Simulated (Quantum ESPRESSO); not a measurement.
# CaF2 (Fluorite): third-order response, part 2 of 2

Aim: Raman and infrared lines of CaF2 (Fluorite).

Quantum ESPRESSO 8.0 development, patched; DFT LDA, scalar-relativistic, plane waves, PseudoDojo norm-conserving pseudopotentials.

So far. Step 2 (A probe with smearing): A gap of 6.9 eV opens on this mesh, so the crystal is taken as an insulator; the start stands at -6.7 GPa. Step 4 (Self-consistent run for the response): The cell stands at -0.011 GPa, close enough for phonons. The relaxed cell has a = 5.320 Å (conventional setting).

## Step 5: Linear response at Γ

At q = 0 one unit cell holds all displacements; symmetry groups them into irreducible representations that are solved one by one. The response to a field gives ε∞ and the Born charges, which polar modes need. Third-order response adds the Raman tensors.

ph.in

```
phonons
&inputph
   prefix = 'x'
   outdir = './tmp'
   fildyn = 'g.dyn'
   tr2_ph = 1.0d-18
   epsil = .true.
   lraman = .true.
   elop = .true.
/
0.000000000000 0.000000000000 0.000000000000
```

Started as:

```console
> OMP_NUM_THREADS=1 mpirun -n 4 ph.x -nk 4 -in ph.in > ph.out
```

Output:

```text
[banners, grids, parts of the stress and lines that vanish by symmetry left out]
[banner, memory and clock lines left out]
Program PHONON v.8.0dev

[...]
(   1q-points):
[...]
Exchange-correlation= PW
                           (   1   4   0   0   0   0   0)
[...]
kinetic-energy cut-off    =      84.0000  Ry
     charge density cut-off    =     336.0000  Ry
     convergence threshold     =      1.0E-18
[...]
Exchange-correlation= PW
                           (   1   4   0   0   0   0   0)
[...]
q = (   0.0000000   0.0000000   0.0000000 )
     49 Sym.Ops. (with q -> -q+G )
     G cutoff =  860.3386  (  26469 G-vectors)     FFT grid: ( 45, 45, 45)
     number of k points=    29
[...]
Mode symmetry, O_h (m-3m)  point group:
[...]
Dielectric constant
[...]
End of electric fields calculation
          Dielectric constant in cartesian axis
          (       2.364848831      -0.000000000      -0.000000000 )
          (      -0.000000000       2.364848831       0.000000000 )
          (      -0.000000000       0.000000000       2.364848831 )
          Effective charges (d Force / dE) in cartesian axis without acoustic sum rule applied (asr)
           atom    1  Ca    Mean Z*:        2.38209
      Ex  (        2.38209       -0.00000       -0.00000 )
      Ey  (       -0.00000        2.38209       -0.00000 )
      Ez  (        0.00000       -0.00000        2.38209 )
           atom    2  F     Mean Z*:       -1.19098
      Ex  (       -1.19098       -0.00000       -0.00000 )
      Ey  (       -0.00000       -1.19098        0.00000 )
      Ez  (       -0.00000        0.00000       -1.19098 )
           atom    3  F     Mean Z*:       -1.19098
      Ex  (       -1.19098        0.00000       -0.00000 )
      Ey  (       -0.00000       -1.19098        0.00000 )
      Ez  (       -0.00000        0.00000       -1.19098 )
          Effective charges Sum: Mean:        0.00013
[...]
Effective charges (d Force / dE) in cartesian axis with asr applied:
           atom    1  Ca    Mean Z*:        2.38204
[...]
atom    2  F     Mean Z*:       -1.19102
[...]
atom    3  F     Mean Z*:       -1.19102
[...]
Dielectric constant from finite-differences
          (       2.364818512       0.000000000       0.000000000 )
          (       0.000000000       2.364818512      -0.000000000 )
          (       0.000000000       0.000000000       2.364818512 )
[...]
(      -0.000000000      -0.000000000       0.000000000 )
          (       0.000000000       0.000000000       0.000000000 )
          (      -0.000000000       0.000000000      -0.000000000 )
          (      -0.000000000      -0.000000000       0.000000000 )
          (       0.000000000      -0.000000000       0.000000000 )
          (      -0.000000000      -0.000000000      -0.000000000 )
          (      -0.000000000       0.000000000       0.000000000 )
          (       0.000000000       0.000000000       0.000000000 )
[...]
(      -0.000000000      -0.000000000       0.000000000 )
          (       0.115718304       0.000000000       0.000000000 )
          (       0.000000000       0.115718304      -0.000000000 )
          (       0.115718304       0.000000000      -0.000000000 )
          (      -0.000000000      -0.000000000      -0.000000000 )
[...]
Representation #   1 modes #   1   2   3
[...]
End of self-consistent calculation
     Convergence has been achieved
     Representation #   2 modes #   4   5   6
[...]
End of self-consistent calculation
     Convergence has been achieved
     Representation #   3 modes #   7   8   9
[...]
End of self-consistent calculation
     Convergence has been achieved
[...]
Dielectric constant in cartesian axis
          (       2.364848831      -0.000000000      -0.000000000 )
          (      -0.000000000       2.364848831       0.000000000 )
          (      -0.000000000       0.000000000       2.364848831 )
          Effective charges (d Force / dE) in cartesian axis without acoustic sum rule applied (asr)
           atom    1  Ca    Mean Z*:        2.38209
      Ex  (        2.38209       -0.00000       -0.00000 )
      Ey  (       -0.00000        2.38209       -0.00000 )
      Ez  (        0.00000       -0.00000        2.38209 )
           atom    2  F     Mean Z*:       -1.19098
      Ex  (       -1.19098       -0.00000       -0.00000 )
      Ey  (       -0.00000       -1.19098        0.00000 )
      Ez  (       -0.00000        0.00000       -1.19098 )
           atom    3  F     Mean Z*:       -1.19098
      Ex  (       -1.19098        0.00000       -0.00000 )
      Ey  (       -0.00000       -1.19098        0.00000 )
      Ez  (       -0.00000        0.00000       -1.19098 )
          Effective charges Sum: Mean:        0.00013
[...]
Effective charges (d Force / dE) in cartesian axis with asr applied:
           atom    1  Ca    Mean Z*:        2.38204
[...]
atom    2  F     Mean Z*:       -1.19102
[...]
atom    3  F     Mean Z*:       -1.19102
[...]
q = (    0.000000000   0.000000000   0.000000000 )
[...]
freq (    1) =      -0.052825 [THz] =      -1.762061 [cm-1]
     freq (    2) =      -0.052825 [THz] =      -1.762061 [cm-1]
     freq (    3) =      -0.052825 [THz] =      -1.762061 [cm-1]
     freq (    4) =       8.358746 [THz] =     278.817749 [cm-1]
     freq (    5) =       8.358746 [THz] =     278.817749 [cm-1]
     freq (    6) =       8.358746 [THz] =     278.817749 [cm-1]
     freq (    7) =      10.180175 [THz] =     339.574072 [cm-1]
     freq (    8) =      10.180175 [THz] =     339.574072 [cm-1]
     freq (    9) =      10.180175 [THz] =     339.574072 [cm-1]
[...]
Mode symmetry, O_h (m-3m)  point group:
     freq (   1-   3) =         -1.8  [cm-1]   --> T_1u G_15  G_4- I
     freq (   4-   6) =        278.8  [cm-1]   --> T_1u G_15  G_4- I
     freq (   7-   9) =        339.6  [cm-1]   --> T_2g G_25' G_5+ R
```

Wall time 9 min (4 MPI ranks of Arm Neoverse V2, shared host); 36 min of CPU time.

Read from the output:

| Property | Result |
| --- | --- |
| miss of the charge sum rule | 1.30e-4 e |
| largest acoustic frequency at the zone centre before the sum rule | -1.76 cm⁻¹ |
| highest optical zone-centre mode (no LO-TO term) | 339.6 cm⁻¹ |
| lowest optical zone-centre mode | 278.8 cm⁻¹ |
| mean high-frequency dielectric constant | 2.365 |
| largest Born charge in size (third of the trace) | 2.382 e |

Born charge (rows field, columns displacement), before the sum rule (e), principal values of the symmetric part by kind of site:

| atom | atoms with these values | low | middle | high | mean |
| --- | --- | --- | --- | --- | --- |
| Ca1 | 1 | 2.38 | 2.38 | 2.38 | 2.38 |
| F2 | 2 | -1.19 | -1.19 | -1.19 | -1.19 |

In full for F2:

```
-1.19  0.00  0.00
 0.00 -1.19  0.00
 0.00  0.00 -1.19
```

High-frequency dielectric tensor:

```
2.36 0.00 0.00
0.00 2.36 0.00
0.00 0.00 2.36
```

The acoustic modes at Γ come out as far as 1.8 cm⁻¹ from zero, where they should vanish, a small numerical error; the Born charges miss their sum rule by 1.3e-4 e, which is good.

## Step 6: Zone-centre analysis

A rigid shift of the crystal must cost nothing, but grids and finite bases break this; the acoustic sum rule is imposed before the matrix is diagonalised again. With Born charges the intensities follow, and the static dielectric tensor.

dynmat.in

```
&input
   fildyn = 'g.dyn'
   asr = 'simple'
   fileig = 'dynmat.eig'
   lperm = .true.
/
```

Started as:

```console
> dynmat.x -in dynmat.in > dynmat.out
```

Output:

```text
[banner, memory and clock lines left out]
Program DYNMAT v.8.0dev

     Reading Dynamical Matrix from file g.dyn
     ...Force constants read
     ...epsilon and Z* read
     ...Raman cross sections read
     A direction for q was not specified:TO-LO splitting will be absent

     Polarizability (A^3 units)
     multiply by 0.687309 for Clausius-Mossotti correction (not under assume_isolated = 'mt')
         4.089337   -0.000000   -0.000000
        -0.000000    4.089337    0.000000
        -0.000000    0.000000    4.089337

     IR activities are in (D/A)^2/amu units
     Raman activities are in A^4/amu units
     multiply Raman by 0.223156 for Clausius-Mossotti correction (not under assume_isolated = 'mt')

# mode   [cm-1]    [THz]      IR          Raman   depol.fact
    1     -0.00   -0.0000    0.0000         0.0000    0.7308
    2     -0.00   -0.0000    0.0000         0.0000    0.3882
    3     -0.00   -0.0000    0.0000         0.0000    0.6371
    4    278.82    8.3589    6.7116         0.0000    0.7485
    5    278.82    8.3589    6.7116         0.0000    0.4581
    6    278.82    8.3589    6.7116         0.0000    0.7328
    7    339.58   10.1804    0.0000         0.9490    0.7500
    8    339.58   10.1804    0.0000         0.9490    0.7500
    9    339.58   10.1804    0.0000         0.9490    0.7500

Electronic dielectric permittivity tensor (relative, adimensional)
         2.364849   -0.000000   -0.000000
        -0.000000    2.364849    0.000000
        -0.000000    0.000000    2.364849

 ... with zone-center polar mode contributions
         7.255209    0.000000    0.000000
         0.000000    7.255209   -0.000000
         0.000000   -0.000000    7.255209

 )
 **************************************************************************
```

The job ended after 0.5 s (1 thread).

Numbers from this step:

| Quantity | Value |
| --- | --- |
| mean static dielectric constant | 7.255 |

Unit eigenvectors of the mass-weighted matrix after the sum rule; no LO-TO term. The modes at Γ (shares of kinetic energy by element, %):

```
mode  frequency (cm⁻¹)  symmetry  Ca %  F %
   1               0.0  acoustic    51   49
   2               0.0  acoustic    51   49
   3               0.0  acoustic    51   49
   4             278.8       T1u    49   51
   5             278.8       T1u    49   51
   6             278.8       T1u    49   51
   7             339.6       T2g     0  100
   8             339.6       T2g     0  100
   9             339.6       T2g     0  100
```

Displacements in mode 5 (278.8 cm⁻¹), the largest set to 1:
```
Ca1 -0.10 -0.07  0.95
F2   0.11  0.08 -1.00
F3   0.11  0.08 -1.00
```

Displacements in mode 8 (339.6 cm⁻¹), the largest set to 1:
```
Ca1  0.00  0.00  0.00
F2   0.05  0.08  1.00
F3  -0.05 -0.08 -1.00
```

Degenerate modes summed, no LO-TO term. Lines of the infrared spectrum (strongest = 100):

```
position (cm⁻¹)  lines merged  label  IR intensity, relative
            279             3    T1u                     100
            340             3    T2g                     0.0
```

Degenerate modes summed. Lines of the Raman spectrum (strongest = 100):

```
position (cm⁻¹)  lines merged  label  Raman activity, relative
            279             3    T1u                       0.0
            340             3    T2g                       100
```

Static dielectric tensor (ions relaxed, fixed cell):

```
7.26 0.00 0.00
0.00 7.26 0.00
0.00 0.00 7.26
```

The rule moves no optical mode by more than 0.1 cm⁻¹.

## Step 7: Sum rules set otherwise (asr crystal)

The rule can be imposed in more than one way; the choices should agree where the raw error is small.

dynmat.in

```
&input
   fildyn = 'g.dyn'
   asr = 'crystal'
   fileig = 'dynmat.eig'
   lperm = .true.
/
```

Started as:

```console
> dynmat.x -in dynmat.in > dynmat.out
```

Output:

```text
[banner, memory and clock lines left out]
Program DYNMAT v.8.0dev

     Reading Dynamical Matrix from file g.dyn
     ...Force constants read
     ...epsilon and Z* read
     ...Raman cross sections read
     Acoustic Sum Rule: || Z*(ASR) - Z*(orig)|| =    1.346420E-04
     Acoustic Sum Rule: ||dyn(ASR) - dyn(orig)||=    1.411041E-05
     A direction for q was not specified:TO-LO splitting will be absent

     Polarizability (A^3 units)
     multiply by 0.687309 for Clausius-Mossotti correction (not under assume_isolated = 'mt')
         4.089337   -0.000000   -0.000000
        -0.000000    4.089337    0.000000
        -0.000000    0.000000    4.089337

     IR activities are in (D/A)^2/amu units
     Raman activities are in A^4/amu units
     multiply Raman by 0.223156 for Clausius-Mossotti correction (not under assume_isolated = 'mt')

# mode   [cm-1]    [THz]      IR          Raman   depol.fact
    1     -0.00   -0.0000    0.0000         0.0000    0.3394
    2      0.00    0.0000    0.0000         0.0000    0.4124
    3      0.00    0.0000    0.0000         0.0000    0.7340
    4    278.82    8.3588    6.7116         0.0000    0.5040
    5    278.82    8.3588    6.7116         0.0000    0.3281
    6    278.82    8.3588    6.7116         0.0000    0.7489
    7    339.57   10.1802    0.0000         0.9490    0.7500
    8    339.57   10.1802    0.0000         0.9490    0.7500
    9    339.57   10.1802    0.0000         0.9490    0.7500

Electronic dielectric permittivity tensor (relative, adimensional)
         2.364849   -0.000000   -0.000000
        -0.000000    2.364849    0.000000
        -0.000000    0.000000    2.364849

 ... with zone-center polar mode contributions
         7.255307    0.000000    0.000000
         0.000000    7.255307   -0.000000
         0.000000   -0.000000    7.255307
```

The job ended after 0.45 s (1 thread).

Zone-centre frequencies as printed; negative means imaginary. Modes:

```csv
mode,frequency (cm⁻¹)
1,0
2,0
3,0
4,278.8
5,278.8
6,278.8
7,339.6
8,339.6
9,339.6
```

Against the first rule no mode moves by more than 0.1 cm⁻¹.

## Step 8: Sum rules set otherwise: a sum rule for molecules or wires on a crystal

This rule also removes rotations, which suits molecules and not a crystal; it is tried to see the harm.

dynmat.in

```
&input
   fildyn = 'g.dyn'
   asr = 'zero-dim'
   fileig = 'dynmat.eig'
   lperm = .true.
/
```

Started as:

```console
> dynmat.x -in dynmat.in > dynmat.out
```

Output:

```text
[banner, memory and clock lines left out]
Program DYNMAT v.8.0dev

     Reading Dynamical Matrix from file g.dyn
     ...Force constants read
     ...epsilon and Z* read
     ...Raman cross sections read
     Warning: this looks like a crystal, not a molecule in a box: use asr = 'crystal'
     The molecule is taken as linear (straight within 1e-3 of its length): two rotations are removed
     Acoustic Sum Rule: || Z*(ASR) - Z*(orig)|| =    1.346420E-04
     Acoustic Sum Rule: ||dyn(ASR) - dyn(orig)||=    2.396951E-01
     Message from routine dynmat:
     WARNING: the charges keep any dipole. Ignore the strengths of the modes set to zero; with q typed a rigid rotation may get a frequency
     A direction for q was not specified:TO-LO splitting will be absent

     Polarizability (A^3 units)
     multiply by 0.687309 for Clausius-Mossotti correction (not under assume_isolated = 'mt')
         4.089337   -0.000000   -0.000000
        -0.000000    4.089337    0.000000
        -0.000000    0.000000    4.089337

     IR activities are in (D/A)^2/amu units
     Raman activities are in A^4/amu units
     multiply Raman by 0.223156 for Clausius-Mossotti correction (not under assume_isolated = 'mt')

# mode   [cm-1]    [THz]      IR          Raman   depol.fact
    1     -0.00   -0.0000    3.3096         0.2279    0.7500
    2     -0.00   -0.0000    3.2765         0.2256    0.7500
    3     -0.00   -0.0000    0.9199         0.0633    0.7500
    4      0.00    0.0000    1.1066         0.0762    0.7500
    5      0.00    0.0000    0.4144         0.0285    0.7500
    6    278.82    8.3588    6.7116         0.0000    0.7500
    7    315.58    9.4607    2.1981         0.6382    0.7500
    8    315.58    9.4607    2.1981         0.6382    0.7500
    9    339.57   10.1802    0.0000         0.9490    0.7500

Electronic dielectric permittivity tensor (relative, adimensional)
         2.364849   -0.000000   -0.000000
        -0.000000    2.364849    0.000000
        -0.000000    0.000000    2.364849

 ... with zone-center polar mode contributions
         4.828549   -1.213379   -1.213379
        -1.213379    4.828549    1.213379
        -1.213379    1.213379    4.828549
```

It took 0.45 s on 1 thread.

The run ended normally, but on settings that are not sound.

The fault: a sum rule for molecules or wires on a crystal; 2 optical modes are projected out to zero frequency, as if they were rotations, and the static dielectric tensor is spoilt.

For a crystal the rule has to be 'simple' or 'crystal'.

Zone-centre frequencies as printed; negative means imaginary. Modes:

```
mode  frequency (cm⁻¹)
   1                 0
   2                 0
   3                 0
   4                 0
   5                 0
   6             278.8
   7             315.6
   8             315.6
   9             339.6
```

## Step 9: The LO-TO splitting (1 0 0)

A longitudinal polar mode sets up a macroscopic field that stiffens it; the term hangs on the direction from which q goes to zero.

dynmat.in

```
&input
   fildyn = 'g.dyn'
   asr = 'simple'
   fileig = 'dynmat.eig'
   q(1) = 1.0
   q(2) = 0.0
   q(3) = 0.0
/
```

Started as:

```console
> dynmat.x -in dynmat.in > dynmat.out
```

Output:

```text
[banner, memory and clock lines left out]
Program DYNMAT v.8.0dev

     Reading Dynamical Matrix from file g.dyn
     ...Force constants read
     ...epsilon and Z* read
     ...Raman cross sections read

     Polarizability (A^3 units)
     multiply by 0.687309 for Clausius-Mossotti correction (not under assume_isolated = 'mt')
         4.089337   -0.000000   -0.000000
        -0.000000    4.089337    0.000000
        -0.000000    0.000000    4.089337

     IR activities are in (D/A)^2/amu units
     Raman activities are in A^4/amu units
     multiply Raman by 0.223156 for Clausius-Mossotti correction (not under assume_isolated = 'mt')

# mode   [cm-1]    [THz]      IR          Raman   depol.fact
    1     -0.00   -0.0000    0.0000         0.0000    0.4757
    2     -0.00   -0.0000    0.0000         0.0000    0.5272
    3      0.00    0.0000    0.0000         0.0000    0.6773
    4    278.82    8.3589    6.7116         0.0000    0.4498
    5    278.82    8.3589    6.7116         0.0000    0.7500
    6    339.58   10.1804    0.0000         0.9490    0.7500
    7    339.58   10.1804    0.0000         0.9490    0.7500
    8    339.58   10.1804    0.0000         0.9490    0.7500
    9    488.37   14.6411    6.7116         0.0000    0.7431

[end of the log left out, with the tail of the file of modes that dynmat.x writes under the same name]
```

It took 0.45 s on 1 thread.

Numbers from this step:

```yaml
highest_mode_moved_by_the_lo_to_term: 488.4 cm⁻¹
```

Zone-centre frequencies as printed; negative means imaginary. Modes:

```
mode  frequency (cm⁻¹)
   1                 0
   2                 0
   3                 0
   4             278.8
   5             278.8
   6             339.6
   7             339.6
   8             339.6
   9             488.4
```

The field moves one mode, from 279 to 488 cm⁻¹; the others stay.

## Step 10: Summary of results

| Quantity | Value |
| --- | --- |
| space group after relaxation | Fm-3m |
| volume per atom | 12.6 Å³ |
| gap on the k-mesh | 7.43 eV |
| highest optical zone-centre mode (no LO-TO term) | 339.6 cm⁻¹ |
| lowest optical zone-centre mode | 278.8 cm⁻¹ |
| highest mode moved by the LO-TO term | 488.4 cm⁻¹ |
| mean high-frequency dielectric constant | 2.36 |
| largest Born charge in size (third of the trace) | 2.38 e |
| mean static dielectric constant | 7.26 |
| imaginary optical modes at the zone centre (no q mesh in this session) | none |

**Reading.** The largest Raman activity of CaF2 (Fluorite) lies at 340 cm⁻¹ and the strongest infrared line at 279 cm⁻¹ (transverse modes). At the LDA level the optical modes of CaF2 (Fluorite) at the zone centre (no LO-TO term) run from 279 to 340 cm⁻¹. Along the directions run, the highest mode that the macroscopic field moves lies at 488 cm⁻¹. Lattice motion raises the mean dielectric constant from 2.365 to 7.255. The Born charge of Ca is 2.382 e against a formal charge of +2, somewhat above it. Of the 6 optical modes, 3 are infrared active alone and 3 are Raman active alone; inversion symmetry keeps the two sets apart. These are harmonic frequencies at zero temperature: anharmonic shifts and linewidths and thermal expansion are left out. The build is a development version in which the Raman tensors of release 7.5 are mended; dynmat.x leaves out the electro-optic term of LO lines.

Calculation against experiment:

| quantity | measured | LDA PseudoDojo norm-conserving, Quantum ESPRESSO |
| --- | --- | --- |
| static dielectric constant (mean of the tensor) | 6.505 | 7.26 (+11.5 %) |

Measured values from arxiv:1209.0110 (2012).

How well it matches: The static dielectric constant is off by +11.5 %: fair agreement. The grades are ours: good and fair within 10 and 25 % for the static dielectric constant. For static dielectric constant the calculation has a static lattice, without zero-point motion or thermal expansion (measured at up to 81 K).

[Host names and launcher messages were left out of these logs when they were recorded.]

[Logs are printed without paths, hosts, clocks, repeated set-up lines and the standing remarks that a program may print on its own settings, such as how far it seeks lower states.]

[Hosts, paths, dates, database ids (printed as entryN), source tags and the programs' standing remarks are cut or masked in the printed files.]
